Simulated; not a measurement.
# Tb: valence-band photoemission, part 2 of 4

Wanted: projected DOS of Tb, weighted into photoemission and X-ray emission spectra, at several levels of theory.

DFT, PBEsol, plane-wave PAW, default files, scalar-relativistic (the session's first sound run).

So far. Step 2 (The base run): At the Fermi level the DOS is 14.30 states/eV a cell, and on the broadened curves Tb 4f holds 79 % of the total there.

In doubt: a part-filled 4f shell, where there is one, can sit in one of many states, so energies may not be the lowest and differences between runs may mislead; derivatives with an open 4f shell can jump between states, which bears on forces and vibrations.

## 3. With spin–orbit coupling

This step: DFT, PBEsol, plane-wave PAW, default files, with spin-orbit coupling.

Spin–orbit coupling splits and shifts levels of heavy atoms, so the bands are solved again with spinors.

The input, input.yaml:

```yaml
crystal:
  lattice:
    - [3.601, 0.0, 0.0]
    - [-1.8005, 3.118557479, 0.0]
    - [0.0, 0.0, 5.6936]
  atoms:
    - { symbol: Tb, position: [0.6666666667, 0.3333333333, 0.75], spin: 6.0, spin_axis: [0, 0, 1] }
    - { symbol: Tb, position: [0.3333333333, 0.6666666667, 0.25], spin: 6.0, spin_axis: [0, 0, 1] }
magnetization:
  noncollinear: true
  spin_orbit: true
kpoints:
  mp_grid: { grid: [12, 12, 8] }
  band_path:
    path:
      - [[0.0, 0.0, 0.0], [0.5, 0.0, 0.0], [0.333333, 0.333333, 0.0], [0.0, 0.0, 0.0], [0.0, 0.0, 0.5], [0.5, 0.0, 0.5], [0.333333, 0.333333, 0.5], [0.0, 0.0, 0.5]]
      - [[0.5, 0.0, 0.5], [0.5, 0.0, 0.0]]
      - [[0.333333, 0.333333, 0.5], [0.333333, 0.333333, 0.0]]
    npoints: 10
scf:
  occupations: { method: fermi_dirac, width: 0.05 }
  n_extra_bands: 16
hamiltonian:
  xc: pbesol
  pseudopotentials: { kind: paw_fr }
output:
  forces: true
  stress: true
  dos:
    projected: true
    de: 0.05
    e_range: [-30, 12]
    nscf_kmesh: { grid: [24, 24, 12] }
    method: { smearing: { sigma: 0.08, scheme: gaussian } }
  fatbands: true
```

Started as:

```bash
$ dft run input.yaml --threads 2 --pin off --max-ram 4096MiB --backend cpu --events-out ev --progress --plain --runs-dir out
```

Numbers of over 12 decimals in the logs are rounded to 6 here.

Output:

```text
Warning: output.stress: scf.convergence.dr2_threshold = 1e-7 eV (the SCF's general default) is looser than the 2e-10 eV advised for a printed stress (1e-10 eV for each atom of the cell: 2). What an SCF threshold leaves in a stress goes as its square root, and in the free energy as the threshold itself, and one threshold admits the most on a small cell: [figures from the program's tests cut] Set scf.convergence.dr2_threshold to 2e-10 eV or tighter. The threshold is an SCF's pass mark: one that does not reach it within its budget of iterations ends unconverged, or closes short of it on a stop that the run arms, and scf.convergence.dr2_threshold's page says what that costs each kind of run
[...]
Crystal: 2 atoms, lattice volume = 63.939 Å³
Basis set: ecut = 420 eV, 1231 PW (Γ), exchange–correlation on 50×50×80 points (8 copies of the dense FFT grid, shifted against one another)
Bands: 54, of which v1, the nominal top of the filled ones, is band 38 counted from 1 (37 counted from 0)
Symmetry: 12 space group operations + 12 with time reversal
[...]
k-points: 95 of 1152 (time reversal used)
Projection manifold: j_resolved (fully-relativistic pseudo-atomic orbitals)
[...]
Starting moments: Σ|m| = 12 μB on 2 of 2 sites
[...]
SCF iter   1: F=—  HF=-19694.061323 eV  |F-HF|=—  |Δ(HF+E_count)|=         —  Δρ=5.48e-1  dr2=2.00e1  dr2_m=4.40e1  ethr=3.10e-3  |M|=1.44e1 ∫|m|=1.44e1 μB  |m|>n=0.0e0 m-floor=0.0e0 τ_xc=4.9e-15 mc-row=0.0e0  β_m=1.00  ⟨swp⟩=6.5  Hψ=26116  notcnv=0
[...]
spin=Noncollinear: Kerker preconditioning applied to the charge; magnetization (m_x, m_y, m_z) channels mix plain (no charge-response kernel on spin).
SCF iter   2: F=—  HF=-19687.423545 eV  |F-HF|=—  |Δ(HF+E_count)|=    6.64e0  Δρ=4.19e-1  dr2=6.78e1  dr2_m=2.57e1  ethr=3.10e-3  |M|=8.13e0 ∫|m|=8.13e0 μB  |m|>n=1.4e-3 m-floor=1.9e-3 τ_xc=2.3e-3 mc-row=1.9e-3  β_m=0.30  ⟨swp⟩=4.2  Hψ=16964  notcnv=0
[...]
SCF iter  11: F=—  HF=-19695.843579 eV  |F-HF|=—  |Δ(HF+E_count)|=   1.25e-1  Δρ=8.75e-3  dr2=1.48e-2  dr2_m=3.27e-3  ethr=1.10e-4  |M|=1.20e1 ∫|m|=1.20e1 μB  |m|>n=0.0e0 m-floor=0.0e0 τ_xc=4.5e-3 mc-row=0.0e0  β_m=0.30  ⟨swp⟩=2.1  Hψ=5958  notcnv=0  defer=6
[...]
spin-set hold released at iteration 11 (site moments contracting): the magnetisation degrees of freedom join the quasi-Newton model from the next iteration; the mixer history was flushed
SCF iter  12: F=—  HF=-19695.902175 eV  |F-HF|=—  |Δ(HF+E_count)|=   5.86e-2  Δρ=7.78e-3  dr2=1.34e-2  dr2_m=9.03e-3  ethr=3.91e-5  |M|=1.20e1 ∫|m|=1.20e1 μB  |m|>n=0.0e0 m-floor=0.0e0 τ_xc=4.9e-3 mc-row=0.0e0  β_m=0.56  ⟨swp⟩=2.3  Hψ=10139  notcnv=0  defer=6
[...]
SCF iter  23: F=-19695.968593 eV  HF=-19695.968593 eV  |F-HF|=3.23e-9  |Δ(HF+E_count)|=   8.72e-9  Δρ=4.04e-6  dr2=2.12e-9  dr2_m=2.40e-9  ethr=2.63e-10  |M|=1.19e1 ∫|m|=1.19e1 μB  |m|>n=0.0e0 m-floor=0.0e0 τ_xc=5.1e-3 mc-row=0.0e0  ⟨swp⟩=6.8  Hψ=26177  notcnv=0
SCF 1 converged in 23 iterations: F = -19695.968593 eV  dr2 = 2.12e-9
[...]
NSCF: frozen V_eff on 93 k-points
[...]
SCF converged after 23 iterations
Magnetization: |M| = 11.9366 μB,  M = (-0.0000, -0.0000, +11.9366) μB
Absolute magnetization: 11.9395 μB (∫|m|, with the PAW one-centre terms)
  site 0: m = (-0.0000, +0.0000, +5.8764) μB, |m| = 5.8764 μB  (R = 1.45 Å)
  site 1: m = (-0.0000, -0.0000, +5.8764) μB, |m| = 5.8764 μB  (R = 1.45 Å)
Free energy (F): -19695.968593 eV
[...]
Internal energy: -19695.820207 eV  (E = F + TS)
E sigma→0 (E₀):  -19695.894400 eV
Entropy (-TS):   -0.148385 eV (-74.193 meV/atom)
Fermi energy:    12.220890 eV
[...]
--- Stress (GPa, compression-positive) ---
       -2.566717      -0.000000      -0.000000
       -0.000000      -2.566717      -0.000000
       -0.000000      -0.000000      -2.372418
  P = ⅓ Tr σ = -2.5020 GPa (-25.020 kbar)
--- Band table (eV; the first three rows and the last of 95) ---
  k-point 0: bands = [... 34 lower, 12.1465, 12.1686, 12.2214, 12.2312, 12.2710, 12.2781, 12.5868, 12.6592, ... 12 higher]
  k-point 1: bands = [... 34 lower, 12.1353, 12.1808, 12.2018, 12.2238, 12.2698, 12.2830, 12.5817, 12.6583, ... 12 higher]
  k-point 2: bands = [... 34 lower, 12.1157, 12.1369, 12.2022, 12.2307, 12.2661, 12.2823, 12.5729, 12.6227, ... 12 higher]
  k-point 94: bands = [... 34 lower, 11.8780, 11.8856, 11.9462, 12.1479, 12.2446, 12.2725, 12.2754, 12.3004, ... 12 higher]
```

It took 6.2 min on 2 threads of Arm Neoverse V2, shared host; peak memory 1.4 GiB; 12 min of CPU time.

This step gave:

```yaml
free_energy: -19695.9686 eV
energy_at_zero_smearing: -19695.8944 eV
smearing_term_ts: 0.1484 eV
magnetization: 11.94 μB
absolute_magnetization: 11.94 μB
symmetry_operations: 12
pressure: -2.502 GPa
share_of_occupied_states_in_no_projected_shell: 0.002 of the occupied states in the window
dos_at_the_fermi_level: 19.99 states/eV/cell
```

The electronic bands at the labelled points (eV, zero at the Fermi level; # counts the bands kept):

```csv
point,#18,#19,#20,#21,#22,#23,#24,#25
Γ,-1.71,-0.07,-0.05,0.00,0.01,0.05,0.06,0.37
halfway,-0.70,-0.13,-0.11,-0.07,-0.05,0.05,0.08,0.12
M,-1.04,-0.99,-0.64,-0.04,0.04,0.05,0.07,0.13
halfway,-0.89,-0.64,-0.53,-0.12,-0.03,0.05,0.07,0.07
K,-0.58,-0.37,-0.22,-0.03,0.01,0.07,0.08,0.10
halfway,-0.39,-0.23,-0.18,-0.14,-0.07,-0.02,0.09,0.09
Γ,-1.71,-0.07,-0.05,0.00,0.01,0.05,0.06,0.37
halfway,-1.94,-0.10,-0.08,-0.02,0.01,0.05,0.06,0.35
A,-2.92,-0.14,-0.14,0.03,0.03,0.03,0.03,0.36
halfway,-1.89,-0.19,-0.19,0.01,0.01,0.06,0.06,0.19
L,-1.48,-0.10,-0.10,-0.06,-0.06,0.05,0.05,0.10
halfway,-1.02,-0.12,-0.07,0.04,0.05,0.07,0.10,0.12
H,-0.43,-0.34,-0.34,-0.27,-0.07,0.02,0.05,0.06
halfway,-1.59,-0.21,-0.17,-0.01,0.01,0.05,0.08,0.12
A,-2.92,-0.14,-0.14,0.03,0.03,0.03,0.03,0.36
jump to L,-1.48,-0.10,-0.10,-0.06,-0.06,0.05,0.05,0.10
halfway,-1.05,-0.34,-0.31,-0.08,-0.06,-0.05,0.05,0.08
M,-1.04,-0.99,-0.64,-0.04,0.04,0.05,0.07,0.13
jump to H,-0.43,-0.34,-0.34,-0.27,-0.07,0.02,0.05,0.06
halfway,-0.52,-0.32,-0.28,-0.27,0.01,0.05,0.05,0.06
K,-0.58,-0.37,-0.22,-0.03,0.01,0.07,0.08,0.10
```

Of the projections kept (Tb s, Tb d, Tb f, not projected), the largest for each band there; the rest of the weight can lie on other orbitals:

```csv
point,#18,#19,#20,#21,#22,#23,#24,#25
Γ,Tb d 0.82,Tb f 1.00,Tb f 0.99,Tb f 1.00,Tb f 0.99,Tb f 0.99,Tb f 0.98,Tb f 0.99
M,Tb d 0.96,Tb d 0.94,Tb d 0.87,Tb f 0.96,Tb f 0.95,Tb f 0.98,Tb f 1.00,Tb d 0.46
K,Tb d 0.87,Tb d 0.94,Tb d 0.82,Tb f 0.95,Tb f 0.59,Tb f 0.96,Tb f 0.98,Tb d 0.90
Γ,Tb d 0.82,Tb f 1.00,Tb f 0.99,Tb f 1.00,Tb f 0.99,Tb f 0.99,Tb f 0.98,Tb f 0.99
A,Tb s 0.74,Tb f 0.95,Tb f 0.95,Tb f 0.98,Tb f 0.98,Tb f 1.00,Tb f 1.00,Tb f 0.99
L,Tb d 0.86,Tb f 0.83,Tb f 0.83,Tb d 0.94,Tb d 0.94,Tb f 0.97,Tb f 0.97,Tb f 0.97
```

Side by side:

```csv
quantity,this run,base run,difference
DOS at the Fermi level (states/eV/cell),19.991,14.300,5.69
```

Of the bands kept, 3 cross the Fermi level on this path (spinor bands, one electron each).

## 4. Antiparallel moments

This step: DFT, PBEsol, plane-wave PAW, default files, scalar-relativistic.

The spectrum can hang on the magnetic order, so an antiparallel start is tried.

The input, input.yaml:

```yaml
crystal:
  lattice:
    - [3.601, 0.0, 0.0]
    - [-1.8005, 3.118557479, 0.0]
    - [0.0, 0.0, 5.6936]
  atoms:
    - { symbol: Tb, position: [0.6666666667, 0.3333333333, 0.75], spin: 6.0 }
    - { symbol: Tb, position: [0.3333333333, 0.6666666667, 0.25], spin: -6.0 }
magnetization:
  spin_polarized: true
kpoints:
  mp_grid: { grid: [12, 12, 8] }
  band_path:
    path:
      - [[0.0, 0.0, 0.0], [0.5, 0.0, 0.0], [0.333333, 0.333333, 0.0], [0.0, 0.0, 0.0], [0.0, 0.0, 0.5], [0.5, 0.0, 0.5], [0.333333, 0.333333, 0.5], [0.0, 0.0, 0.5]]
      - [[0.5, 0.0, 0.5], [0.5, 0.0, 0.0]]
      - [[0.333333, 0.333333, 0.5], [0.333333, 0.333333, 0.0]]
    npoints: 10
scf:
  occupations: { method: fermi_dirac, width: 0.05 }
  n_extra_bands: 8
hamiltonian:
  xc: pbesol
  pseudopotentials: { kind: paw }
output:
  forces: true
  stress: true
  dos:
    projected: true
    de: 0.05
    e_range: [-30, 12]
    nscf_kmesh: { grid: [24, 24, 12] }
  fatbands: true
```

Output:

```text
[...]
Crystal: 2 atoms, lattice volume = 63.939 Å³
Basis set: ecut = 420 eV, 1231 PW (Γ), exchange–correlation on 50×50×80 points (8 copies of the dense FFT grid, shifted against one another)
Bands: 27, of which v1, the nominal top of the filled ones, is band 19 counted from 1 (18 counted from 0)
Symmetry: 12 space group operations
[...]
k-points: 95 of 1152 (time reversal used)
[...]
Starting moments: Σ|m| = 12 μB on 2 of 2 sites
Starting magnetic order: antiferromagnet; an inversion exchanges its spin sublattices: spin-degenerate at every k-point
[...]
SCF iter   1: F=—  HF=-19676.904304 eV  |F-HF|=—  |Δ(HF+E_count)|=         —  Δρ=2.33e-2 (↑2.33e-2 ↓2.33e-2)  dr2=6.68e-1  dr2_m=1.44e-1  M=-0.000 μB ∫|m|=11.820 μB  β_m=0.30  ethr=3.10e-3  ⟨swp⟩=5.4  Hψ=19065  notcnv=0
[...]
SCF iter  19: F=-19674.253047 eV  HF=-19674.253047 eV  |F-HF|=2.96e-8  |Δ(HF+E_count)|=  4.26e-10  Δρ=5.47e-6 (↑2.91e-6 ↓5.47e-6)  dr2=2.84e-8  dr2_m=5.58e-9  M=0.000 μB ∫|m|=12.138 μB  ethr=1.00e-12  ⟨swp⟩=1.5  Hψ=13852  notcnv=0
SCF 1 converged in 19 iterations: F = -19674.253047 eV  dr2 = 2.84e-8
[...]
SCF converged after 19 iterations
Magnetization: 0.0001 μB (19.0000 up, 19.0000 down)
Absolute magnetization: 12.1384 μB (∫|ρ↑−ρ↓|, with the PAW one-centre terms)
[...]
Per-site moments (μB) at R_I (Å): [(5.982896, 1.454124), (-5.982833, 1.454124)]
Free energy (F): -19674.253047 eV
[...]
Internal energy: -19674.143297 eV  (E = F + TS)
E sigma→0 (E₀):  -19674.198172 eV
Entropy (-TS):   -0.109750 eV (-54.875 meV/atom)
Fermi energy:    12.212335 eV
[...]
--- Stress (GPa, compression-positive) ---
       -2.876522      -0.000000      -0.000000
       -0.000000      -2.876522      -0.000000
       -0.000000      -0.000000      -2.310586
  P = ⅓ Tr σ = -2.6879 GPa (-26.879 kbar)
--- Band table (eV; the first three rows and the last of 190) ---
  k-point 0 ↑: bands = [... 15 lower, 8.4132, 10.2728, 12.1119, 12.1183, 12.3729, 12.3729, 12.6918, 12.6918, ... 4 higher]
  k-point 1 ↑: bands = [... 15 lower, 8.4117, 10.2271, 12.0958, 12.1199, 12.3762, 12.3762, 12.6967, 12.6967, ... 4 higher]
  k-point 2 ↑: bands = [... 15 lower, 8.4080, 10.0429, 12.0564, 12.1176, 12.3843, 12.3843, 12.7080, 12.7080, ... 4 higher]
  k-point 94 ↓: bands = [... 15 lower, 11.6636, 11.8026, 11.8094, 12.0419, 12.1199, 12.3528, 12.6402, 12.6408, ... 4 higher]
```

It took 2.1 min on 2 threads; peak memory 0.84 GiB; 4.2 min of CPU time.

This step gave:

```yaml
free_energy: -19674.2530 eV
energy_at_zero_smearing: -19674.1982 eV
smearing_term_ts: 0.1098 eV
fermi_energy: 12.21 eV
absolute_magnetization: 12.14 μB
site_moments: 5.983, -5.983 μB
pressure: -2.688 GPa
share_of_occupied_states_in_no_projected_shell: 0.0021 of the occupied states in the window
dos_at_the_fermi_level: 11.44 states/eV/cell
```

The electronic bands at the labelled points (eV, zero at the Fermi level; # counts the bands kept):

```csv
point,up #10,up #11,up #12,up #13,down #10,down #11,down #12,down #13
Γ,-0.10,-0.09,0.16,0.16,-0.10,-0.09,0.16,0.16
halfway,-0.12,-0.07,0.04,0.21,-0.12,-0.07,0.04,0.21
M,-0.83,0.01,0.05,0.18,-0.83,0.01,0.05,0.18
halfway,-0.70,0.01,0.03,0.17,-0.70,0.01,0.03,0.17
K,-0.26,-0.14,0.01,0.14,-0.26,-0.14,0.01,0.14
halfway,-0.18,-0.12,-0.01,0.21,-0.18,-0.12,-0.01,0.21
Γ,-0.10,-0.09,0.16,0.16,-0.10,-0.09,0.16,0.16
halfway,-0.16,-0.10,0.17,0.17,-0.16,-0.10,0.17,0.17
A,-0.21,-0.10,0.18,0.18,-0.21,-0.10,0.18,0.18
halfway,-0.28,-0.09,0.11,0.23,-0.28,-0.09,0.11,0.23
L,-0.27,0.09,0.09,0.27,-0.27,0.09,0.09,0.27
halfway,-0.23,0.03,0.11,0.27,-0.23,0.03,0.11,0.27
H,-0.40,-0.17,-0.09,0.14,-0.40,-0.17,-0.09,0.14
halfway,-0.29,-0.09,0.07,0.24,-0.29,-0.09,0.07,0.24
A,-0.21,-0.10,0.18,0.18,-0.21,-0.10,0.18,0.18
jump to L,-0.27,0.09,0.09,0.27,-0.27,0.09,0.09,0.27
halfway,-0.20,-0.15,0.10,0.15,-0.20,-0.15,0.10,0.15
M,-0.83,0.01,0.05,0.18,-0.83,0.01,0.05,0.18
jump to H,-0.40,-0.17,-0.09,0.14,-0.40,-0.17,-0.09,0.14
halfway,-0.43,-0.14,-0.01,0.14,-0.43,-0.14,-0.01,0.14
K,-0.26,-0.14,0.01,0.14,-0.26,-0.14,0.01,0.14
```

Of the projections kept (Tb s, Tb d, Tb f, not projected), the largest for each band there; the rest of the weight can lie on other orbitals:

```csv
point,up #10,up #11,up #12,up #13,down #10,down #11,down #12,down #13
Γ,Tb f 0.99,Tb f 0.99,Tb f 0.99,Tb f 0.99,Tb f 0.99,Tb f 0.99,Tb f 0.99,Tb f 0.99
M,Tb d 0.94,Tb f 1.00,Tb f 0.86,Tb f 0.94,Tb d 0.94,Tb f 1.00,Tb f 0.86,Tb f 0.94
K,Tb d 0.85,Tb d 0.92,Tb f 0.98,Tb f 1.00,Tb d 0.85,Tb d 0.92,Tb f 0.98,Tb f 1.00
Γ,Tb f 0.99,Tb f 0.99,Tb f 0.99,Tb f 0.99,Tb f 0.99,Tb f 0.99,Tb f 0.99,Tb f 0.99
A,Tb f 0.90,Tb f 1.00,Tb f 1.00,Tb f 1.00,Tb f 0.90,Tb f 1.00,Tb f 1.00,Tb f 1.00
L,Tb f 0.57,Tb f 0.97,Tb f 0.97,Tb f 1.00,Tb f 0.57,Tb f 0.97,Tb f 0.97,Tb f 1.00
```

The DOS has structure finer than the step of the table below, so its rows give means over 1 eV, whole bins alone (the curve runs from -24.5 to 0.425 eV). Peaks (eV: height): total -22.8: 19.1, -20.8: 21.7, -4.3: 65.6, -3.8: 27.6; Tb 4f -4.3: 65.1, -3.8: 27.3; Tb 5d -0.8: 2.43, -0.3: 4.34, -0.1: 2.85, 0.3: 3.22; Tb 6s -22.8: 0.130, -1.9: 0.541, -0.3: 0.196, 0.3: 0.177; Tb 6p* -4.3: 0.257, -0.3: 0.113, -0.1: 0.130, 0.3: 0.115.

* holds the states left over by the projection beside any projected weight of its own. The DOS by E, zero at the Fermi level; means over each step; values in states/eV/cell:

```csv
E (eV),total,Tb 4f,Tb 5d,Tb 6s,Tb 6p*,Tb 5p
-23,5.57,0.00182,0.0814,0.0250,0,5.45
-22,0.435,1.3e-4,0.00156,2.8e-4,0,0.432
-21,5.92,0.00230,0.0881,0.0273,0,5.80
-20,0.0796,0,2.7e-4,4.3e-5,0,0.0792
-19,0,0,0,0,0,0
-18,0,0,0,0,0,0
-17,0,0,0,0,0,0
-16,0,0,0,0,0,0
-15,0,0,0,0,0,0
-14,0,0,0,0,0,0
-13,0,0,0,0,0,0
-12,0,0,0,0,0,0
-11,0,0,0,0,0,0
-10,0,0,0,0,0,0
-9,0,0,0,0,0,0
-8,0,0,0,0,0,0
-7,0,0,0,0,0,0
-6,0,0,0,0,0,0
-5,0.0184,1.0e-4,1.6e-4,0.0180,1.3e-4,0
-4,14.2,13.9,0.0216,0.197,0.0543,0
-3,0.451,0.00235,0.121,0.313,0.0144,0
-2,1.30,0.00911,0.827,0.435,0.0328,0
-1,2.20,0.100,1.83,0.228,0.0467,0
```

The two runs compared:

```csv
quantity,this run,base run,difference
DOS at the Fermi level (states/eV/cell),11.444,14.300,-2.86
```

(Continued in part 3 of 4.)

[Logs are printed without paths, hosts, clocks, repeated set-up lines and the standing remarks that a program may print on its own settings, such as how far it seeks lower states.]

[Hosts, paths, dates, database ids (printed as entryN), source tags and the programs' standing remarks are cut or masked in the printed files.]

[Maps of the electrostatic potential energy from the program leave out the sawtooth potential of an applied field or a dipole correction, so their vacuum need not be flat; work functions include it.]

[Peak lists hold at most the 14 tallest peaks of each spectrum; further lines can be left out.]
